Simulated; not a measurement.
Records of electronic-structure calculations.

## AgO (F-43m): from the cell to its phonons

Symmetry: F-43m, No. 216, cubic system. Conventional cell: a = 4.950 Å, b = 4.950 Å, c = 4.950 Å, α = 90.00°, β = 90.00°, γ = 90.00°. Nearest to Ag lie 4 O at 2.14 Å. O has 4 Ag at 2.14 Å nearest. Farther neighbours and most contacts between anions are not listed.

```yaml
method: DFT PBEsol, scalar-relativistic, plane waves, PAW; PAW set soft_1
program: unnamed code
settings_of_one_run: cutoff 420 eV, 16×16×16 k-mesh, 4×4×4 q-mesh, Methfessel-Paxton occupations, smearing width 0.2 eV, PAW set soft 1
cost: 2 runs, 7.3 min in all on 4 threads of Arm Neoverse V1, shared host (the runs of this entry)
notes: The program’s warnings: vibrations at or below zero. With no gap, or one that is small against the smearing, the frequencies hang on the k mesh and the smearing, most of all near Kohn anomalies. The phonon runs are without spin polarisation, although the cell has an odd electron count. The PAW files were made for PBE and serve the other functionals too. These are harmonic frequencies at zero temperature: anharmonic shifts, linewidths and thermal expansion are left out.
space_group_within_0p01_a: F-43m
volume_per_atom: 15.2 Å³
electronic_character: no gap on this mesh
highest_optical_mode_at_the_zone_centre_no_lo_to_term: 202 cm⁻¹
lowest_optical_zone_centre_mode: 202 cm⁻¹
lowest_mode_on_the_q_mesh_acoustic_modes_at_gamma_apart: -72.0 cm⁻¹
highest_frequency_on_the_path_or_at_a_solved_wavevector: 373 cm⁻¹
imaginary_modes_on_the_4x4x4_q_mesh: yes
```

Modes are clearly imaginary (beyond 10i cm⁻¹) at 7 of the 8 irreducible wavevectors, most at q = (0.25, -0.5, -0.25) (72.0i cm⁻¹), so this structure is not a minimum of the energy. The optical modes at Γ form one degenerate level at 202 cm⁻¹.

[Logs are printed without paths, hosts, clocks, repeated set-up lines and the standing remarks that a program may print on its own settings, such as how far it seeks lower states.]

[Hosts, paths, dates, database ids (printed as entryN), source tags and the programs' standing remarks are cut or masked in the printed files.]
